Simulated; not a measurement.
# Carriers in BaTiO3

Aim: where do the bands of BaTiO3 have their extrema, how heavy are electrons and holes, and what Seebeck coefficient follows?

Program: an electronic-structure code. Level of theory: DFT PBEsol, scalar-relativistic, plane waves, PAW; PAW set soft_1. Results are calculated unless marked as measured.

### 1. The starting structure

Symmetry: R3m, No. 160, trigonal system. Conventional cell: a = 5.655 Å, b = 5.655 Å, c = 6.955 Å, α = 90.00°, β = 90.00°, γ = 120.00°. Nearest to Ba lie 12 O at 2.79 to 2.89 Å. Nearest to Ti lie 6 O at 1.87 to 2.14 Å. Nearest to O lie 2 Ti at 1.87 to 2.14 Å and 4 Ba at 2.79 to 2.89 Å. Farther neighbours and most contacts between anions are not listed.

Structure file:

```cif
data_structure
_symmetry_space_group_name_H-M 'R3m:H'
_symmetry_Int_Tables_number 160
_cell_length_a 5.6547
_cell_length_b 5.6547
_cell_length_c 6.9552
_cell_angle_alpha 90.000
_cell_angle_beta 90.000
_cell_angle_gamma 120.000
_cell_volume 192.60
loop_
_atom_site_label
_atom_site_type_symbol
_atom_site_symmetry_multiplicity
_atom_site_Wyckoff_symbol
_atom_site_fract_x
_atom_site_fract_y
_atom_site_fract_z
_atom_site_occupancy
Ba1 Ba 3 a 0.00000 0.00000 0.00000 1
Ti1 Ti 3 a 0.33333 0.66667 0.15117 1
O1 O 9 b 0.49703 0.99407 0.01157 1
```

### 2. A first look on a coarse mesh

A cheap first run: it tells metal from semiconductor and sets the mesh and the occupations of what follows.

Input file input.yaml:

```yaml
crystal:
  lattice:
    - [2.8273666084, 1.6323808724, 2.3183934932]
    - [-2.8273666084, 1.6323808724, 2.3183934932]
    - [0.0, -3.2647617449, 2.3183934932]
  atoms:
    - { symbol: Ba, position: [0.0, 0.0, 0.0] }
    - { symbol: Ti, position: [0.4845, 0.4845, 0.4845] }
    - { symbol: O, position: [0.5086, 0.5086, 0.0175] }
    - { symbol: O, position: [0.0175, 0.5086, 0.5086] }
    - { symbol: O, position: [0.5086, 0.0175, 0.5086] }
kpoints:
  mp_grid: { grid: [6, 6, 6] }
hamiltonian:
  xc: pbesol
  pseudopotentials: { kind: paw, paw: { folder: soft_1 }, xc_functional: pbe }
scf:
  occupations: { method: gaussian, width: 0.1 }
output:
  forces: true
  stress: true
  eigenvalues: true
basis:
  ecutwfc: 600.0
```

Run with:

```
> dft run input.yaml --threads 4 --pin off --max-ram 16384MiB --backend cpu --events-out ev --progress --plain --runs-dir out
```

Numbers of over 12 decimals in the logs are rounded to 6 here.

What it wrote:

```text
Engine: dft, aarch64-unknown-linux-gnu
Pseudopotentials: kind: paw
Pseudopotential: Ba, paw, valence charge 10, recommended cutoff 420 eV (normal), soft_1/Ba.paw
Pseudopotential: Ti, paw, valence charge 12, recommended cutoff 420 eV (normal), soft_1/Ti.paw
Pseudopotential: O, paw, valence charge 6, recommended cutoff 420 eV (normal), soft_1/O.paw
Functional definition: PBEsol
  exchange = pbesol_x
  correlation = pbesol_c
Crystal: 5 atoms, lattice volume = 64.201 Å³
Basis set: ecut = 600 eV, 2103 PW (Γ), exchange–correlation on 64×64×64 points (8 copies of the dense FFT grid, shifted against one another)
Bands: 25, of which v1, the nominal top of the filled ones, is band 20 counted from 1 (19 counted from 0)
Symmetry: 6 space group operations
Space group: R3m (ITA 160), of the structure as read, at distance tolerance 4.0e-5 Å
k-points: 32 of 216 (time reversal used)
Non-local potential: Ba, projectors of the file, l = 0: 3, l = 1: 2, l = 2: 2, l = 3: 2
Non-local potential: Ti, projectors of the file, l = 0: 3, l = 1: 2, l = 2: 3, l = 3: 1
Non-local potential: O, projectors of the file, l = 0: 2, l = 1: 2, l = 2: 1
PAW form: soft (Blöchl's): semilocal exchange-correlation on the pseudo side does not see the compensation charge
PAW frozen core: Ba, regenerated for the run's functional, and the local potential with it (the file was generated under x = pbe(κ = 0.804, μ = 0.219515), c = pbe(β = 0.066725))
PAW frozen core: Ti, regenerated for the run's functional, and the local potential with it (the file was generated under x = pbe(κ = 0.804, μ = 0.219515), c = pbe(β = 0.066725))
PAW frozen core: O, regenerated for the run's functional, and the local potential with it (the file was generated under x = pbe(κ = 0.804, μ = 0.219515), c = pbe(β = 0.066725))
PAW one-centre angular grid: Ba, 194 points (default); XC on 64 Gauss nodes
PAW one-centre angular grid: Ti, 590 points (default); XC on 64 Gauss nodes
PAW one-centre angular grid: O, 110 points (default); XC on 64 Gauss nodes
Initial density: superposition of atomic densities (chi_scale 0.1, normalization cell, long waves kept (reshape's long-wave potential 0.00 eV rms))
Initial wavefunctions: pseudopotential atomic-orbital guess
Functional: x = pbesol(κ = 0.804, μ = 0.123457), c = pbesol(β = 0.046)
SCF iter   1: F=—  HF=-10028.083205 eV  |F-HF|=—  |Δ(HF+E_count)|=         —  Δρ=5.61e-2  dr2=1.96e0  ethr=3.10e-3  ⟨swp⟩=7.1  Hψ=3885  notcnv=0
preconditioner: auto → Resta (q_TF=auto, 2.521 Å⁻¹)  ε∞=5.8  [insulator: Δε(μ)=2.601 eV  Ē_g=11.589 eV  σ=0.100 eV  W_gap=1.00  n_scr=18 (ndim 8)  ℏωp=25.4 eV  f_vac=0.000  D(μ)=0.00/eV (n_scr^D=0)  ε∞_Penn≈5.8]
SCF iter   2: F=—  HF=-10027.751046 eV  |F-HF|=—  |Δ(HF+E_count)|=   3.32e-1  Δρ=2.54e-2  dr2=5.93e-1  ethr=3.10e-3  ⟨swp⟩=2.2  Hψ=1432  notcnv=0  defer=32
SCF iter   3: F=—  HF=-10027.665935 eV  |F-HF|=—  |Δ(HF+E_count)|=   8.51e-2  Δρ=8.03e-3  dr2=6.38e-2  ethr=1.48e-3  ⟨swp⟩=2.4  Hψ=1342  notcnv=0  defer=32
SCF iter   4: F=—  HF=-10027.653751 eV  |F-HF|=—  |Δ(HF+E_count)|=   1.22e-2  Δρ=1.72e-3  dr2=1.40e-3  ethr=1.59e-4  ⟨swp⟩=2.2  Hψ=1439  notcnv=0  defer=32
SCF iter   5: F=—  HF=-10027.654228 eV  |F-HF|=—  |Δ(HF+E_count)|=   4.76e-4  Δρ=2.93e-4  dr2=4.68e-5  ethr=3.50e-6  ⟨swp⟩=2.9  Hψ=1582  notcnv=0  defer=32
SCF iter   6: F=—  HF=-10027.654177 eV  |F-HF|=—  |Δ(HF+E_count)|=   5.07e-5  Δρ=5.20e-5  dr2=1.43e-6  ethr=1.17e-7  ⟨swp⟩=2.1  Hψ=1151  notcnv=0  defer=32
SCF iter   7: F=-10027.654178 eV  HF=-10027.654178 eV  |F-HF|=7.82e-9  |Δ(HF+E_count)|=   5.73e-7  Δρ=9.32e-6  dr2=3.55e-8  ethr=2.50e-10  ⟨swp⟩=10.9  Hψ=4064  notcnv=0
SCF 1 converged in 7 iterations: F = -10027.654178 eV  dr2 = 3.55e-8
  greatest PAW one-centre occupation: 0.998 electrons in one spin orbital (limit 2), on the Ti atom at site 1 (counted from 0), in its partial waves of l = 0
SCF converged after 7 iterations
Free energy (F): -10027.654178 eV
Harris-Foulkes:  -10027.654178 eV  (|F-HF|=7.82e-9)
Internal energy: -10027.654178 eV  (E = F + TS)
E sigma→0 (E₀):  -10027.654178 eV
Fermi energy:    11.250562 eV
--- Per-component energies (eV) ---
  E_band       = -144.902759
  E_kinetic    = 944.957657
  E_local      = -2195.324493  (includes V_loc(G=0)·N_el)
  E_nonlocal   = 311.424719
  E_hartree    = 842.846636
  E_xc         = -527.219035
  E_vxc        = -549.787472  (∫ρ·V_xc dr)
  E_paw        = -6595.523219  (= ΣΔE_a)
  E_vpaw       = -341.870979  (= ΣTr[D̂ρ^β])
  E_aug_tail   = 0.000557  (compensation charges beyond the density's cutoff)
  E_ewald      = -2809.213684
  E_core_change = 0.396686  (= ΣΔE_core)
  E_smearing   = -0.000000  (= −TS)
  E_closure    = 0.000000  (closes the sum)
  Σ components = -10027.654178   (vs F -10027.654178, Δ=0.00e0)
--- Forces (eV/Å), atoms counted from 1 ---
  atom   1  Ba    -0.00000000     0.00000000    -0.14410066
  atom   2  Ti     0.00000000    -0.00000000     0.07610367
  atom   3  O      0.00000000     0.06923439     0.02268735
  atom   4  O     -0.05995874    -0.03461719     0.02268735
  atom   5  O      0.05995874    -0.03461719     0.02268735
  max |Σ_I F_I| component: 6.51e-5 eV/Å
--- Stress (GPa, compression-positive) ---
       -1.188572      -0.000000       0.000000
       -0.000000      -1.188572       0.000000
        0.000000       0.000000      -1.308340
  P = ⅓ Tr σ = -1.2285 GPa (-12.285 kbar)
--- Band table (eV; the first three rows and the last of 32) ---
  k-point 0: bands = [... 16 lower, 8.9544, 9.5626, 9.7004, 9.7004, 12.4500, 12.4500, 12.6027, 14.6397, ... 1 higher]
  k-point 1: bands = [... 16 lower, 8.7869, 9.1479, 9.5802, 9.5974, 12.4998, 12.8317, 12.8590, 14.6359, ... 1 higher]
  k-point 2: bands = [... 16 lower, 8.4866, 8.5974, 9.2696, 9.3612, 12.5746, 13.5169, 13.6125, 14.6215, ... 1 higher]
  k-point 31: bands = [... 16 lower, 7.7642, 10.0393, 10.0393, 10.0535, 14.4444, 14.5939, 14.5939, 16.6874, ... 1 higher]
```

Run time: 4.5 s. Hardware: 4 threads of Arm Neoverse V1, shared host; peak memory 0.38 GiB.

The column dr2 measures how far the density is from self-consistency, as an energy; F and HF (Harris–Foulkes) agree once it is small.

Numbers from this step:

```
free energy                         : -10027.6542 eV
pressure                            : -1.228 GPa
energy per atom                     : -2005.5308 eV
volume per atom                     : 12.84 Å³/atom
VBM k                               : -0.5, -0.5, -0.5
CBM k                               : 0, 0, 0
gap on the ground-state mesh        : 2.397 eV
direct gap on the ground-state mesh : 2.750 eV
```

Force by atom:

| atom | x (eV/Å) | y (eV/Å) | z (eV/Å) | size |
| --- | --- | --- | --- | --- |
| Ba1 | 0.000 | 0.000 | -0.144 | 0.144 |
| Ti2 | 0.000 | 0.000 | 0.076 | 0.076 |
| O3 | 0.000 | 0.069 | 0.023 | 0.073 |
| O4 | -0.060 | -0.035 | 0.023 | 0.073 |
| O5 | 0.060 | -0.035 | 0.023 | 0.073 |

The cell starts stretched (-1.2 GPa), and the mesh shows a gap of 2.40 eV.

### 3. Relaxing the structure

Band edges move by tens of meV for each per cent of volume, so cell and ions are relaxed before anything is read from the bands.

Edit input.yaml of step 2 so:

```diff
@@ -17,3 +17,3 @@
 scf:
-  occupations: { method: gaussian, width: 0.1 }
+  occupations: { method: gaussian, width: 0.02 }
 output:
@@ -24 +24,6 @@
   ecutwfc: 600.0
+relax:
+  adjacent_minimum: "off"
+  f_tol: 0.005
+  max_steps: 80
+  cell: { stress_tol: 0.05 }
```

What it wrote:

```text
[...]
Crystal: 5 atoms, lattice volume = 64.201 Å³
Basis set: ecut = 600 eV, 2103 PW (Γ), exchange–correlation on 64×64×64 points (8 copies of the dense FFT grid, shifted against one another)
Bands: 25, of which v1, the nominal top of the filled ones, is band 20 counted from 1 (19 counted from 0)
Symmetry: 6 space group operations
[...]
k-points: 32 of 216 (time reversal used)
[...]
SCF iter   1: F=—  HF=-10028.083127 eV  |F-HF|=—  |Δ(HF+E_count)|=         —  Δρ=5.61e-2  dr2=1.96e0  ethr=3.10e-3  ⟨swp⟩=8.2  Hψ=4125  notcnv=0
[...]
SCF iter   7: F=-10027.654178 eV  HF=-10027.654178 eV  |F-HF|=6.06e-9  |Δ(HF+E_count)|=   5.52e-7  Δρ=9.41e-6  dr2=3.52e-8  ethr=2.50e-10  ⟨swp⟩=11.6  Hψ=4059  notcnv=0
SCF 1 converged in 7 iterations: F = -10027.654178 eV  dr2 = 3.52e-8
[...]
relax step   1: F+E_penalty+E_count = -10027.65417752 eV  Δ(F+E_penalty+E_count) = +0.000e0 eV  max|allowed force component| = 1.441e-1 eV/Å  Δτ_max = 0.0000 Å  P = -1.228 GPa  Ω = 64.201 Å³  (7 SCF iters, dr2 threshold 1.00e-7 eV, accepted)
Crystal: 5 atoms, lattice volume = 63.607 Å³
[...]
iter 1 solved again at ethr=4.20e-5 eV; its pass at ethr=3.10e-3 eV (dr2=1.68e-2 eV) is discarded
[...]
SCF iter   6: F=-10027.651804 eV  HF=-10027.651804 eV  |F-HF|=1.03e-9  |Δ(HF+E_count)|=   1.57e-7  Δρ=5.04e-6  dr2=1.28e-8  ethr=5.21e-10  ⟨swp⟩=2.1  Hψ=2837  notcnv=0
SCF 2 converged in 6 iterations: F = -10027.651804 eV  dr2 = 1.28e-8
relax step   2: F+E_penalty+E_count = -10027.65180382 eV  Δ(F+E_penalty+E_count) = +2.374e-3 eV  max|allowed force component| = 2.933e-1 eV/Å  Δτ_max = 0.0595 Å  P = +0.365 GPa  Ω = 63.607 Å³  energy of the carried Pulay correction = +4.680e-5 eV  (6 SCF iters, dr2 threshold 5.00e-7 eV, rejected (line search))
Crystal: 5 atoms, lattice volume = 63.613 Å³
[...]
SCF iter   8: F=-10027.658766 eV  HF=-10027.658766 eV  |F-HF|=1.64e-11  |Δ(HF+E_count)|=  3.64e-12  Δρ=2.76e-7  dr2=3.16e-11  ethr=1.00e-12  ⟨swp⟩=5.0  Hψ=2821  notcnv=0
SCF 3 converged in 8 iterations: F = -10027.658766 eV  dr2 = 3.16e-11
relax step   3: F+E_penalty+E_count = -10027.65876639 eV  Δ(F+E_penalty+E_count) = -4.589e-3 eV  max|allowed force component| = 1.152e-1 eV/Å  Δτ_max = 0.0196 Å  P = +0.092 GPa  Ω = 63.613 Å³  energy of the carried Pulay correction = +4.636e-5 eV  (8 SCF iters, accepted)
[...]
relax step   4: F+E_penalty+E_count = -10027.65910975 eV  Δ(F+E_penalty+E_count) = -3.434e-4 eV  max|allowed force component| = 5.978e-2 eV/Å  Δτ_max = 0.0048 Å  P = +0.013 GPa  Ω = 63.649 Å³  energy of the carried Pulay correction = +4.346e-5 eV  (6 SCF iters, dr2 threshold 5.00e-7 eV, accepted)
[...]
relax step   5: F+E_penalty+E_count = -10027.65822055 eV  Δ(F+E_penalty+E_count) = +8.892e-4 eV  max|allowed force component| = 1.195e-1 eV/Å  Δτ_max = 0.0235 Å  P = -0.415 GPa  Ω = 63.444 Å³  energy of the carried Pulay correction = +5.977e-5 eV  (6 SCF iters, dr2 threshold 2.23e-7 eV, rejected (line search))
[...]
relax step   6: F+E_penalty+E_count = -10027.65976888 eV  Δ(F+E_penalty+E_count) = -6.591e-4 eV  max|allowed force component| = 1.156e-2 eV/Å  Δτ_max = 0.0116 Å  P = -0.006 GPa  Ω = 63.441 Å³  energy of the carried Pulay correction = +6.002e-5 eV  (8 SCF iters, accepted)
[...]
relax step   7: F+E_penalty+E_count = -10027.65980147 eV  Δ(F+E_penalty+E_count) = -3.260e-5 eV  max|allowed force component| = 3.255e-3 eV/Å  Δτ_max = 0.0019 Å  P = -0.014 GPa  Ω = 63.472 Å³  energy of the carried Pulay correction = +5.756e-5 eV  (6 SCF iters, dr2 threshold 1.21e-8 eV, accepted)
[...]
SCF iter   8: F=-10027.659745 eV  HF=-10027.659745 eV  |F-HF|=1.82e-12  |Δ(HF+E_count)|=  3.64e-12  Δρ=5.68e-10  dr2=4.90e-17  ethr=1.00e-12  ⟨swp⟩=1.0  Hψ=1728  notcnv=0
SCF 8 converged in 8 iterations: F = -10027.659745 eV  dr2 = 4.90e-17
relax step   8: F+E_penalty+E_count = -10027.65974469 eV  Δ(F+E_penalty+E_count) = +5.678e-5 eV  max|allowed force component| = 3.229e-3 eV/Å  Δτ_max = 0.0000 Å  P = -0.014 GPa  Ω = 63.472 Å³  stress off target by 4.09e-2 GPa  SCF on the basis re-selected at this cell (its energy is not comparable with the rows above)  (8 SCF iters)
basis re-selected at this cell: Δ(F+E_penalty+E_count) = +5.678e-5 eV, ΔP = -0.001 GPa vs the last step (what re-selecting the basis moved, of the pressure what is left beyond the Pulay correction that the steps carried, after the strain that the cell walked since its last selection, with what the two solves' SCF thresholds leave and, on support functions, any second-order correction that the steps lacked; it is no m [...]
SCF converged after 8 iterations
Free energy (F): -10027.659745 eV
[...]
Internal energy: -10027.659745 eV  (E = F + TS)
E sigma→0 (E₀):  -10027.659745 eV
Fermi energy:    11.381549 eV
[...]
--- Forces (eV/Å), atoms counted from 1 ---
  atom   1  Ba     0.00000000    -0.00000000     0.00140529
  atom   2  Ti     0.00000000     0.00000000    -0.00322872
  atom   3  O      0.00000000    -0.00194519     0.00060746
  atom   4  O      0.00168459     0.00097260     0.00060746
  atom   5  O     -0.00168459     0.00097260     0.00060746
  max |Σ_I F_I| component: 1.04e-6 eV/Å
--- Stress (GPa, compression-positive) ---
       -0.001125      -0.000000      -0.000000
       -0.000000      -0.001125       0.000000
       -0.000000       0.000000      -0.040921
  P = ⅓ Tr σ = -0.0144 GPa (-0.144 kbar)
--- Band table (eV; the first three rows and the last of 32) ---
  k-point 0: bands = [... 16 lower, 9.0999, 9.7887, 9.9171, 9.9171, 12.5409, 12.5409, 12.6914, 14.7821, ... 1 higher]
  k-point 1: bands = [... 16 lower, 8.9168, 9.3532, 9.7845, 9.7951, 12.5953, 12.9459, 12.9741, 14.7792, ... 1 higher]
  k-point 2: bands = [... 16 lower, 8.5848, 8.7539, 9.4688, 9.5544, 12.6679, 13.6658, 13.7573, 14.7675, ... 1 higher]
  k-point 31: bands = [... 16 lower, 7.9400, 10.2055, 10.2055, 10.2223, 14.6388, 14.7644, 14.7644, 16.9281, ... 1 higher]
--- Relaxed structure (7 steps of the walk, 5 accepted, 1 SCFs on fresh bases) ---
  F+E_penalty+E_count = -10027.65974469 eV   max|allowed force component| = 3.229e-3 eV/Å   (the final SCF, on the basis selected at the relaxed cell)
  cell:  # Å, volume = 63.4716 Å³
    - [2.817177, 1.626498, 2.308663]
    - [-2.817177, 1.626498, 2.308663]
    - [-2.338698955875835e-19, -3.252996, 2.308663]
  atoms:
    - { symbol: Ba, position: [-0.0023727, -0.0023727, -0.0023727] }
    - { symbol: Ti, position: [0.486635, 0.486635, 0.486635] }
    - { symbol: O, position: [0.509580, 0.509580, 0.015776] }
    - { symbol: O, position: [0.015776, 0.509580, 0.509580] }
    - { symbol: O, position: [0.509580, 0.015776, 0.509580] }
```

Elapsed: 20 s, on 4 threads; peak memory 0.41 GiB; 77 s of CPU time.

The steps of the relaxation:

| step | energy less that of the first step (eV) | largest force component (eV/Å) | pressure (GPa) | volume (Å³) |
| --- | --- | --- | --- | --- |
| 1 | 0.0000 | 0.1441 | -1.23 | 64.20 |
| 2 | 0.0024 | 0.2933 | 0.37 | 63.61 |
| 3 | -0.0046 | 0.1152 | 0.09 | 63.61 |
| 4 | -0.0049 | 0.0598 | 0.01 | 63.65 |
| 5 | -0.0040 | 0.1195 | -0.42 | 63.44 |
| 6 | -0.0056 | 0.0116 | -0.01 | 63.44 |
| 7 | -0.0056 | 0.0033 | -0.01 | 63.47 |
| 8* | -0.0056 | 0.0032 | -0.01 | 63.47 |

Relaxation steps marked * repeat the geometry before them on a plane-wave basis chosen anew for their cell, so energy and pressure can jump there. Relaxation steps 2, 5 were tried and not accepted.

The run keeps the 6 symmetry operations that it works with, so distortions that break them were not tested.

| conventional cell, symmetrised | before | after | change |
| --- | --- | --- | --- |
| a (Å) | 5.655 | 5.634 | -0.4 % |
| b (Å) | 5.655 | 5.634 | -0.4 % |
| c (Å) | 6.955 | 6.926 | -0.4 % |
| volume (Å³/atom) | 12.84 | 12.69 | -1.1 % |

The atoms that moved most (Å, as changes of fractional coordinates times the final cell):

| atom | dx | dy | dz | length |
| --- | --- | --- | --- | --- |
| Ba1 | 0.000 | 0.000 | -0.016 | 0.016 |
| Ti2 | 0.000 | 0.000 | 0.015 | 0.015 |
| O4 | -0.008 | -0.004 | 0.001 | 0.009 |
| O5 | 0.008 | -0.004 | 0.001 | 0.009 |
| O3 | 0.000 | 0.009 | 0.001 | 0.009 |

The relaxed structure:

```cif
data_structure
_symmetry_space_group_name_H-M 'P 1'
_symmetry_Int_Tables_number 1
_cell_length_a 3.9890
_cell_length_b 3.9890
_cell_length_c 3.9890
_cell_angle_alpha 89.860
_cell_angle_beta 89.860
_cell_angle_gamma 89.860
_cell_volume 63.47
loop_
_atom_site_label
_atom_site_type_symbol
_atom_site_fract_x
_atom_site_fract_y
_atom_site_fract_z
_atom_site_occupancy
Ba1 Ba 0.99763 0.99763 0.99763 1
Ti2 Ti 0.48664 0.48664 0.48664 1
O3 O 0.50958 0.50958 0.01578 1
O4 O 0.01578 0.50958 0.50958 1
O5 O 0.50958 0.01578 0.50958 1
```

This step gave:

* free energy: -10027.6597 eV
* pressure: -0.01439 GPa
* energy per atom: -2005.5319 eV
* volume per atom: 12.69 Å³/atom
* gap on the ground-state mesh: 2.319 eV
* direct gap on the ground-state mesh: 2.624 eV

The relaxation ends with a largest force component of 0.0032 eV/Å and a pressure of -0.01 GPa.

### 4. Tight relaxation

The runs that follow take small differences, which need a base closer to rest than an ordinary relaxation gives.

input.yaml, the sections that differ from step 3:

```yaml
crystal:
  lattice:
    - [2.8171771129, 1.6264979645, 2.3086633555]
    - [-2.8171771129, 1.6264979645, 2.3086633555]
    - [0.0, -3.252995929, 2.3086633555]
  atoms:
    - { symbol: Ba, position: [-0.0023727046, -0.0023727046, -0.0023727046] }
    - { symbol: Ti, position: [0.4866353472, 0.4866353472, 0.4866353472] }
    - { symbol: O, position: [0.5095804456, 0.5095804456, 0.0157764662] }
    - { symbol: O, position: [0.0157764662, 0.5095804456, 0.5095804456] }
    - { symbol: O, position: [0.5095804456, 0.0157764662, 0.5095804456] }
scf:
  occupations: { method: fixed }
relax:
  adjacent_minimum: "off"
  f_tol: 0.001
  max_steps: 60
  cell: { stress_tol: 0.01 }
# kpoints, hamiltonian, output, basis: as in step 3
```

What it wrote:

```text
[...]
Crystal: 5 atoms, lattice volume = 63.472 Å³
Basis set: ecut = 600 eV, 2103 PW (Γ), exchange–correlation on 64×64×64 points (8 copies of the dense FFT grid, shifted against one another)
Bands: 25, of which v1, the nominal top of the filled ones, is band 20 counted from 1 (19 counted from 0)
Symmetry: 6 space group operations
[...]
k-points: 32 of 216 (time reversal used)
[...]
cell:  # Å, volume = 63.4676 Å³
    - [2.817291, 1.626564, 2.308332]
    - [-2.817291, 1.626564, 2.308332]
    - [0, -3.253128, 2.308332]
  atoms:
    - { symbol: Ba, position: [-0.00234089, -0.00234089, -0.00234089] }
    - { symbol: Ti, position: [0.486623, 0.486623, 0.486623] }
    - { symbol: O, position: [0.509561, 0.509561, 0.015797] }
    - { symbol: O, position: [0.015797, 0.509561, 0.509561] }
    - { symbol: O, position: [0.509561, 0.015797, 0.509561] }
[key lines of the parts left out:]
SCF converged after 5 iterations
Free energy (F): -10027.659746 eV
Fermi energy:    10.223412 eV
P = ⅓ Tr σ = 0.0015 GPa (0.015 kbar)
```

Run time: 15 s. Hardware: 4 threads; peak memory 0.38 GiB; 58 s of CPU time.

Little changed from the start: no atom moved by 0.005 Å and no cell edge by 0.1 %.

Numbers from this step:

| Item | Value |
| --- | --- |
| pressure | 0.001517 GPa |
| direct gap on the ground-state mesh | 2.625 eV |

(Part 1 of 3 ends here.)

[Launcher and loader lines and one remark on files are left out of these logs.]

[Logs are printed without paths, hosts, clocks, repeated set-up lines and the standing remarks that a program may print on its own settings, such as how far it seeks lower states.]

[Hosts, paths, dates, database ids (printed as entryN), source tags and the programs' standing remarks are cut or masked in the printed files.]
